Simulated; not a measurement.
# NMR shift of metallic TiAl2 from a Zeeman field

Wanted: spin susceptibility and spin part of the Knight shift of TiAl2, from the response to a Zeeman field.

Program: an electronic-structure code. Level of theory: DFT, PBE, plane-wave PAW, default files (PAW set soft_2), collinear spin, scalar-relativistic. Results are calculated unless marked as measured.

### 1. Starting point

Symmetry: Cmmm, No. 65, orthorhombic system. Conventional cell: a = 3.959 Å, b = 12.094 Å, c = 4.032 Å, α = 90.00°, β = 90.00°, γ = 90.00°. Ti has 10 Al at 2.68 to 2.92 Å nearest. Nearest to Al lie 4 Ti at 2.70 Å and 8 Al at 2.83 to 2.91 Å. Nearest to Al lie 6 Al at 2.67 to 2.93 Å and 6 Ti at 2.84 to 2.92 Å. Al has 4 Ti at 2.68 Å and 8 Al at 2.83 to 2.93 Å nearest. Farther neighbours are not listed.

The cell is an entry of the Crystallography Open Database; it need not be the form that is stable at ambient conditions.

### 2. Applying a field to the spins

A field acting on the spins alone polarises the electrons at the Fermi level, and through exchange the cores. The spin density that this leaves at a nucleus gives the contact field (2μ₀/3) μB ρ_s, and its ratio to B is the isotropic contact shift K; the spin-dipolar anisotropy is not included. The field, 200 T, is far above laboratory fields so that the moment stands clear of numerical noise; it splits the spins by 23 meV, against a smearing of 70 meV. The net moment comes from states near the Fermi level, so the mesh must be dense.

input.yaml reads:

```yaml
crystal:
  lattice:
    - [1.97955, -6.0472, 0.0]
    - [1.97955, 6.0472, 0.0]
    - [0.0, 0.0, 4.0315]
  atoms:
    - { symbol: Ti, position: [0.351, 0.649, 0.0] }
    - { symbol: Ti, position: [0.649, 0.351, 0.0] }
    - { symbol: Al, position: [0.5, 0.5, 0.5] }
    - { symbol: Al, position: [0.176, 0.824, 0.5] }
    - { symbol: Al, position: [0.824, 0.176, 0.5] }
    - { symbol: Al, position: [0.0, 0.0, 0.0] }
kpoints:
  mp_grid: { grid: [9, 9, 9] }
scf:
  lower_state_search: "off"
  occupations: { method: fermi_dirac, width: 0.07 }
  convergence: { dr2_threshold: 1.0e-10 }
hamiltonian:
  xc: pbe
output:
  efg:
    contact_densities: true
    quadrupole_moments_barn: { Ti: 0.302, Al: 0.1466 }
  forces: false
  dos: { de: 0.02 }
  write_density: true
  write_potential: true
  elf: true
  volumetric_format: npy
magnetization:
  spin_polarized: true
  magnetic_field: 200
```

Launch:

```bash
dft run input.yaml --threads 4 --pin off --max-ram 8192MiB --backend cpu --events-out ev --progress --plain --runs-dir out
```

Numbers of over 12 decimals in the logs are rounded to 6 here.

What it wrote:

```text
[a pick of lines, long numbers rounded; other set-up, energy and force rows are left out]
Functional definition: PBE
Basis set: ecut = 420 eV, 1899 PW (Γ)
Symmetry: 8 space group operations
k-points: 125 of 729
SCF iter   1: F=—  HF=-7152.334965 eV  |F-HF|=—  |Δ(HF+E_count)|=         —  Δρ=1.66e-2 (↑1.64e-2 ↓1.66e-2)  dr2=1.25e0  dr2_m=8.21e-5  M=0.030 μB ∫|m|=0.030 μB  β_m=1.00  ethr=3.10e-3  ⟨swp⟩=6.5  Hψ=33426  notcnv=0
preconditioner: auto → Kerker (q_TF=auto, 2.315 Å⁻¹)  [metal: Δε(μ)=0.008 eV  Ē_g=5.263 eV  σ=0.070 eV  W_gap=0.03  n_scr=26 (ndim 8)  ℏωp=16.9 eV  f_vac=0.000  D(μ)=2.59/eV (n_scr^D=14)]
SCF iter   2: F=—  HF=-7147.041604 eV  |F-HF|=—  |Δ(HF+E_count)|=    5.29e0  Δρ=7.07e-2 (↑7.07e-2 ↓5.17e-2)  dr2=1.77e0  dr2_m=3.20e0  M=6.007 μB ∫|m|=6.007 μB  ethr=3.10e-3  ⟨swp⟩=2.0  Hψ=10259  notcnv=0  defer=3
SCF iter   3: F=—  HF=-7150.984034 eV  |F-HF|=—  |Δ(HF+E_count)|=         —  Δρ=3.66e-2 (↑3.62e-2 ↓3.66e-2)  dr2=7.63e-1  dr2_m=1.06e0  M=1.979 μB ∫|m|=2.070 μB  β_m=0.30  ethr=3.10e-3  ⟨swp⟩=2.0  Hψ=10258  notcnv=0  defer=3
SCF iter   4: F=—  HF=-7151.291490 eV  |F-HF|=—  |Δ(HF+E_count)|=   3.07e-1  Δρ=3.11e-2 (↑3.11e-2 ↓2.93e-2)  dr2=4.74e-1  dr2_m=7.37e-1  M=1.570 μB ∫|m|=1.692 μB  β_m=0.30  ethr=2.12e-3  ⟨swp⟩=1.0  Hψ=7602  notcnv=0  defer=3
SCF iter   5: F=—  HF=-7151.372651 eV  |F-HF|=—  |Δ(HF+E_count)|=   8.12e-2  Δρ=2.40e-2 (↑2.24e-2 ↓2.40e-2)  dr2=2.77e-2  dr2_m=4.73e-1  M=1.278 μB ∫|m|=1.427 μB  β_m=0.30  ethr=1.32e-3  ⟨swp⟩=2.1  Hψ=10683  notcnv=0  defer=16
SCF iter   6: F=—  HF=-7151.526239 eV  |F-HF|=—  |Δ(HF+E_count)|=   1.54e-1  Δρ=1.93e-2 (↑1.92e-2 ↓1.93e-2)  dr2=1.74e-3  dr2_m=3.26e-1  M=1.030 μB ∫|m|=1.197 μB  β_m=0.30  ethr=7.71e-5  ⟨swp⟩=2.1  Hψ=9794  notcnv=0  defer=22
SCF iter   7: F=—  HF=-7151.630716 eV  |F-HF|=—  |Δ(HF+E_count)|=   1.04e-1  Δρ=1.63e-2 (↑1.63e-2 ↓1.54e-2)  dr2=2.46e-3  dr2_m=2.23e-1  M=0.841 μB ∫|m|=1.015 μB  β_m=0.30  ethr=4.82e-6  ⟨swp⟩=2.5  Hψ=10810  notcnv=0  defer=22
SCF iter   8: F=—  HF=-7151.699348 eV  |F-HF|=—  |Δ(HF+E_count)|=   6.86e-2  Δρ=1.30e-2 (↑1.30e-2 ↓1.30e-2)  dr2=1.48e-4  dr2_m=1.49e-1  M=0.701 μB ∫|m|=0.872 μB  β_m=0.30  ethr=4.82e-6  ⟨swp⟩=2.5  Hψ=10647  notcnv=0  defer=22
SCF iter   9: F=—  HF=-7151.744375 eV  |F-HF|=—  |Δ(HF+E_count)|=   4.50e-2  Δρ=1.08e-2 (↑1.08e-2 ↓1.06e-2)  dr2=2.46e-4  dr2_m=1.01e-1  M=0.587 μB ∫|m|=0.750 μB  β_m=0.30  ethr=4.11e-7  ⟨swp⟩=2.1  Hψ=11434  notcnv=0  defer=19
SCF iter  10: F=—  HF=-7151.774334 eV  |F-HF|=—  |Δ(HF+E_count)|=   3.00e-2  Δρ=8.82e-3 (↑8.82e-3 ↓8.82e-3)  dr2=1.12e-4  dr2_m=6.87e-2  M=0.496 μB ∫|m|=0.647 μB  β_m=0.30  ethr=4.11e-7  ⟨swp⟩=2.1  Hψ=11379  notcnv=0  defer=17
[...]
SCF iter  13: F=—  HF=-7151.840517 eV  |F-HF|=—  |Δ(HF+E_count)|=   6.03e-3  Δρ=6.08e-4 (↑6.08e-4 ↓2.72e-4)  dr2=3.30e-4  dr2_m=1.40e-4  M=0.066 μB ∫|m|=0.085 μB  β_m=0.78  ethr=3.10e-7  ⟨swp⟩=3.0  Hψ=13666  notcnv=0  defer=8
SCF iter  14: F=—  HF=-7151.840768 eV  |F-HF|=—  |Δ(HF+E_count)|=   2.51e-4  Δρ=3.09e-4 (↑1.86e-4 ↓3.09e-4)  dr2=1.02e-4  dr2_m=4.02e-5  M=0.059 μB ∫|m|=0.067 μB  β_m=0.85  ethr=3.10e-7  ⟨swp⟩=2.0  Hψ=11411  notcnv=0  defer=6
SCF iter  15: F=—  HF=-7151.840769 eV  |F-HF|=—  |Δ(HF+E_count)|=         —  Δρ=3.54e-4 (↑3.54e-4 ↓3.10e-4)  dr2=3.73e-6  dr2_m=9.74e-5  M=0.031 μB ∫|m|=0.031 μB  β_m=0.85  ethr=2.84e-7  ⟨swp⟩=6.5  Hψ=22797  notcnv=0
SCF iter  16: F=—  HF=-7151.840842 eV  |F-HF|=—  |Δ(HF+E_count)|=   7.30e-5  Δρ=2.06e-4 (↑1.47e-4 ↓2.06e-4)  dr2=5.83e-6  dr2_m=2.73e-5  M=0.039 μB ∫|m|=0.039 μB  β_m=0.93  ethr=1.04e-8  ⟨swp⟩=2.0  Hψ=13165  notcnv=0
SCF iter  17: F=—  HF=-7151.840882 eV  |F-HF|=—  |Δ(HF+E_count)|=   3.96e-5  Δρ=2.00e-4 (↑2.00e-4 ↓6.55e-5)  dr2=8.51e-5  dr2_m=5.64e-6  M=0.045 μB ∫|m|=0.045 μB  β_m=0.70  ethr=1.04e-8  ⟨swp⟩=2.3  Hψ=11400  notcnv=0  recentre
SCF iter  18: F=—  HF=-7151.840871 eV  |F-HF|=—  |Δ(HF+E_count)|=   1.02e-5  Δρ=4.62e-5 (↑3.21e-5 ↓4.62e-5)  dr2=3.22e-7  dr2_m=1.34e-6  M=0.047 μB ∫|m|=0.047 μB  β_m=0.85  ethr=1.04e-8  ⟨swp⟩=2.0  Hψ=11270  notcnv=0
SCF iter  19: F=—  HF=-7151.840874 eV  |F-HF|=—  |Δ(HF+E_count)|=   2.15e-6  Δρ=4.70e-6 (↑3.17e-6 ↓4.70e-6)  dr2=4.79e-9  dr2_m=1.35e-8  M=0.049 μB ∫|m|=0.049 μB  β_m=0.92  ethr=8.94e-10  ⟨swp⟩=2.0  Hψ=11267  notcnv=0
SCF iter  20: F=—  HF=-7151.840874 eV  |F-HF|=—  |Δ(HF+E_count)|=   2.77e-8  Δρ=4.25e-7 (↑3.62e-7 ↓4.25e-7)  dr2=7.66e-11  dr2_m=1.25e-10  M=0.049 μB ∫|m|=0.050 μB  β_m=0.96  ethr=1.00e-12  ⟨swp⟩=2.0  Hψ=20872  notcnv=0
SCF iter  21: F=-7151.840874 eV  HF=-7151.840874 eV  |F-HF|=2.73e-12  |Δ(HF+E_count)|=  4.43e-10  Δρ=7.65e-8 (↑7.18e-8 ↓7.65e-8)  dr2=4.40e-12  dr2_m=3.61e-12  M=0.049 μB ∫|m|=0.050 μB  β_m=0.98  ethr=1.00e-12  ⟨swp⟩=3.0  Hψ=13080  notcnv=0
SCF iter  22: F=-7151.840874 eV  HF=-7151.840874 eV  |F-HF|=1.82e-12  |Δ(HF+E_count)|=  1.18e-11  Δρ=9.40e-9 (↑7.84e-9 ↓9.40e-9)  dr2=4.24e-14  dr2_m=4.66e-14  M=0.049 μB ∫|m|=0.050 μB  ethr=1.00e-12  ⟨swp⟩=1.0  Hψ=14041  notcnv=0
SCF converged after 22 iterations
Magnetization: 0.0491 μB (18.0246 up, 17.9754 down)
Absolute magnetization: 0.0498 μB (∫|ρ↑−ρ↓|, with the PAW one-centre terms)
Per-site moments (μB) at R_I (Å): [(0.016310, 1.104242), (0.016310, 1.104242), (0.000599535, 1.115329), (0.000399278, 1.100889), (0.000399278, 1.100889), (0.00136617, 1.104242)]
Free energy (F): -7151.840874 eV
Fermi energy:    10.095784 eV
--- PAW observables at the nuclei: V_zz in 10²¹ V/m², potentials from the cell's mean, atoms counted from 1 ---
  atom   1  Ti V_zz =    -1.911843   η = 0.5659   by run symmetry: allowed   C_q = -13.9609 MHz
            electrostatic potential = -2528.725122 V   contact ρ = 56782.423002 e/Å³   contact ρ_s (e/Å³): all electrons -0.000242, valence +0.029428
  atom   2  Ti V_zz =    -1.911843   η = 0.5659   by run symmetry: allowed   C_q = -13.9609 MHz
            electrostatic potential = -2528.725122 V   contact ρ = 56782.423002 e/Å³   contact ρ_s (e/Å³): all electrons -0.000242, valence +0.029428
  atom   3  Al V_zz =    +3.153111   η = 0.4547   by run symmetry: allowed   C_q = +11.1771 MHz
            electrostatic potential = -1232.178964 V   contact ρ = 10085.651418 e/Å³   contact ρ_s (e/Å³): all electrons -0.005603, valence -0.005671
  atom   4  Al V_zz =    +1.558770   η = 0.6975   by run symmetry: allowed   C_q = +5.5255 MHz
            electrostatic potential = -1232.041880 V   contact ρ = 10084.822577 e/Å³   contact ρ_s (e/Å³): all electrons -0.010896, valence -0.010983
  atom   5  Al V_zz =    +1.558770   η = 0.6975   by run symmetry: allowed   C_q = +5.5255 MHz
            electrostatic potential = -1232.041880 V   contact ρ = 10084.822577 e/Å³   contact ρ_s (e/Å³): all electrons -0.010896, valence -0.010983
  atom   6  Al V_zz =    +3.016284   η = 0.4103   by run symmetry: allowed   C_q = +10.6920 MHz
            electrostatic potential = -1232.229204 V   contact ρ = 10085.936314 e/Å³   contact ρ_s (e/Å³): all electrons -0.001052, valence -0.001214
--- Band table (eV; the first three rows and the last of 250) ---
  k-point 0 ↑: bands = ["-46.6246", "-46.6075", "-22.9699", "-22.9488", "-22.9292", "-22.9221", "-22.8685", "-22.8072", "0.2031", "4.1476", "4.3065", "7.8372", "8.2155", "8.4356", "8.4511", "9.3520", "9.4484", "9.5373", "10.5565", "10.8121", "10.9603", "11.0284", "11.5625", "12.9274", "13.0511", "13.7213"]
  k-point 1 ↑: bands = ["-46.6245", "-46.6074", "-22.9719", "-22.9504", "-22.9290", "-22.9219", "-22.8684", "-22.8071", "0.3187", "4.1957", "4.4172", "6.8998", "8.4413", "8.4895", "8.5212", "9.2985", "9.4126", "9.8235", "10.3138", "10.6659", "10.8054", "11.5520", "11.6105", "13.0520", "13.1810", "13.1934"]
  k-point 2 ↑: bands = ["-46.6243", "-46.6072", "-22.9769", "-22.9545", "-22.9283", "-22.9216", "-22.8681", "-22.8069", "0.6600", "4.3057", "4.7415", "5.6634", "8.2727", "8.3202", "8.6449", "9.1077", "9.4609", "10.2183", "10.3676", "10.4578", "10.4679", "11.7047", "12.4078", "12.4549", "12.9328", "13.2985"]
  k-point 124 ↓: bands = ["-46.5840", "-46.5699", "-22.9464", "-22.9286", "-22.8837", "-22.8626", "-22.8260", "-22.7919", "2.4575", "3.1206", "3.7248", "5.5201", "8.1001", "8.2213", "8.2241", "9.2144", "10.1500", "10.4970", "10.7983", "11.2900", "11.3104", "11.6643", "12.2426", "12.4801", "12.5811", "12.9932"]
```

Wall time 26 s (4 threads of Arm Neoverse V1, shared host); peak memory 0.76 GiB; 1.7 min of CPU time.

The moment is 0.0491 μB a cell, a spin susceptibility of 22.9 × 10⁻⁶ emu per mole of atoms. With 7.769 T for 1 e/Å³:

```
 site  nucleus  contact shift (ppm)  from valence states  rest (mostly cores)
   Ti     47Ti                 -9.4                 1140                -1150
Al(1)     27Al                 -218                 -220                  2.6
Al(2)     27Al                 -423                 -427                  3.4
Al(3)     27Al                  -41                  -47                  6.3
```

The split depends on the files: semicore shells that they treat as valence count in the first part.

Spin density in the bc plane of the conventional cell at fractional x = 0.000, with atoms of Ti and Al within 0.2 Å of it.

Values in units of 1e-3 e/Å³, 6 rows by 16 columns, each cell a mean:
```
 0.1  0.3  0.0  0.1  0.9  5.5  2.7  0.3  0.2  1.6  6.0  1.6  0.3  0.0  0.3  0.2
 0.0  0.1  0.0  0.1  0.5  0.6  0.5  0.3  0.2  0.5  0.6  0.5  0.1 -0.1  0.1  0.1
 0.0  0.0  0.0  0.0  0.2  0.2  0.1  0.0  0.0  0.1  0.2  0.2  0.0  0.0  0.0  0.0
 0.0  0.0  0.0  0.0  0.2  0.3  0.1  0.1  0.1  0.1  0.2  0.3  0.1  0.0  0.0  0.0
 0.1  0.2  0.0  0.1  0.6  1.0  0.8  0.3  0.3  0.7  1.0  0.7  0.2 -0.1  0.1  0.1
 0.1  0.4  0.0  0.2  1.0  7.8  3.6  0.3  0.2  2.0  8.5  1.8  0.3  0.0  0.3  0.2
```
Columns run along b (12.1 Å), rows up along c (4.0 Å), edges of the conventional cell, whose origin can differ from the input's. Atoms in or near the plane, at fractional coordinates: Ti at (0.65, 0.00), Ti at (0.35, 0.00), Al at (0.50, 0.50), Al at (0.82, 0.50), Al at (0.18, 0.50), Al at (0.00, 0.00).

### 3. Is the response linear?

The shift is a ratio that holds only while the moment grows in step with the field, so the field is doubled.

input.yaml, as its differences from that of step 2:

```diff
@@ -25,9 +25,4 @@
   forces: false
-  dos: { de: 0.02 }
-  write_density: true
-  write_potential: true
-  elf: true
-  volumetric_format: npy
 magnetization:
   spin_polarized: true
-  magnetic_field: 200
+  magnetic_field: 400
```

What it wrote:

```text
[a pick of lines, long numbers rounded; other set-up, energy and force rows are left out]
[...]
Basis set: ecut = 420 eV, 1899 PW (Γ)
[... 1 set-up line as in the run before ...]
k-points: 125 of 729
[...]
SCF converged after 19 iterations
Magnetization: 0.0983 μB (18.0491 up, 17.9509 down)
Absolute magnetization: 0.0995 μB (∫|ρ↑−ρ↓|, with the PAW one-centre terms)
Per-site moments (μB) at R_I (Å): [(0.032609, 1.104242), (0.032609, 1.104242), (0.00120033, 1.115329), (0.000801037, 1.100889), (0.000801037, 1.100889), (0.00273625, 1.104242)]
Free energy (F): -7151.841727 eV
Fermi energy:    10.096430 eV
[...]
atom   1  Ti V_zz =    -1.910898   η = 0.5676   by run symmetry: allowed   C_q = -13.9540 MHz
[...]
atom   2  Ti V_zz =    -1.910898   η = 0.5676   by run symmetry: allowed   C_q = -13.9540 MHz
[...]
atom   3  Al V_zz =    +3.152365   η = 0.4541   by run symmetry: allowed   C_q = +11.1744 MHz
[...]
atom   4  Al V_zz =    +1.558989   η = 0.6972   by run symmetry: allowed   C_q = +5.5263 MHz
[...]
atom   5  Al V_zz =    +1.558989   η = 0.6972   by run symmetry: allowed   C_q = +5.5263 MHz
[...]
atom   6  Al V_zz =    +3.015378   η = 0.4112   by run symmetry: allowed   C_q = +10.6888 MHz
[...]
```

Wall time 21 s (4 threads); peak memory 0.75 GiB; 80 s of CPU time.

The moment goes from 0.0491 to 0.0983 μB, a factor of 2.00, and the shift of Ti from -9.4 to -8.7 ppm. The response is linear on all sites, to 3 % of the larger of shift and valence part or 3 ppm; the largest move is +1 ppm, on Al(1).

### 4. How settled the numbers are

Each row names what differs in the settings from the first run, the PAW files staying the same unless named (PBE, default files (PAW set soft_2), mesh 9×9×9, fermi dirac smearing of 0.07 eV, cutoff 420 eV, 200 T). Shifts in ppm; times on 4 threads of Arm Neoverse V1, shared host.

```csv
run,time,χ_s (10⁻⁶ emu/mol),Ti,Al(1),Al(2),Al(3)
first run,26 s,22.9,-9.4,-218,-423,-41
fermi dirac 0.15 eV,27 s,25.5,4.2,-170,-431,-16
mesh 11×11×11,45 s,23.0,50,-163,-422,32
PBEsol,22 s,22.2,-20,-183,-361,25
```

### 5. What came out

- 47Ti contact shift: -9.4 ppm
- 27Al contact shift, Al(1): -218 ppm
- 27Al contact shift, Al(2): -423 ppm
- 27Al contact shift, Al(3): -41 ppm
- spin susceptibility: 22.9 × 10⁻⁶ emu per mole of atoms

The spin part of the Knight shift is -9.4 ppm on Ti, -218 ppm on Al(1), -423 ppm on Al(2) and -41 ppm on Al(3) in the first run. For its size, with shifts under 60 ppm counted as 60, Al(3) moves most with the settings. Widening the smearing to 0.15 eV changes the shift of Al(3) by +25 ppm. The finer mesh 11×11×11 changes the shift of Al(3) by +73 ppm; at least one site moves by over 5 %, so the first run is not converged in the mesh. Another functional changes the shift of Al(3) by +66 ppm (PBEsol). Over the rows of this table on the first cell the shift spans -20 to 50 ppm on Ti, -218 to -163 ppm on Al(1), -431 to -361 ppm on Al(2) and -41 to 32 ppm on Al(3). On Ti and Al(3) the runs differ even in sign. On Ti the cores give a negative part that nearly cancels the valence part, as is usual where d states carry the induced moment. 1 further run of this session (failed, refused or on trial settings) is not shown. The orbital shift is left out; on d- and f-block metals such as Ti it can be large.

[Logs are printed without paths, hosts, clocks, repeated set-up lines and the standing remarks that a program may print on its own settings, such as how far it seeks lower states.]

[Hosts, paths, dates, database ids (printed as entryN), source tags and the programs' standing remarks are cut or masked in the printed files.]
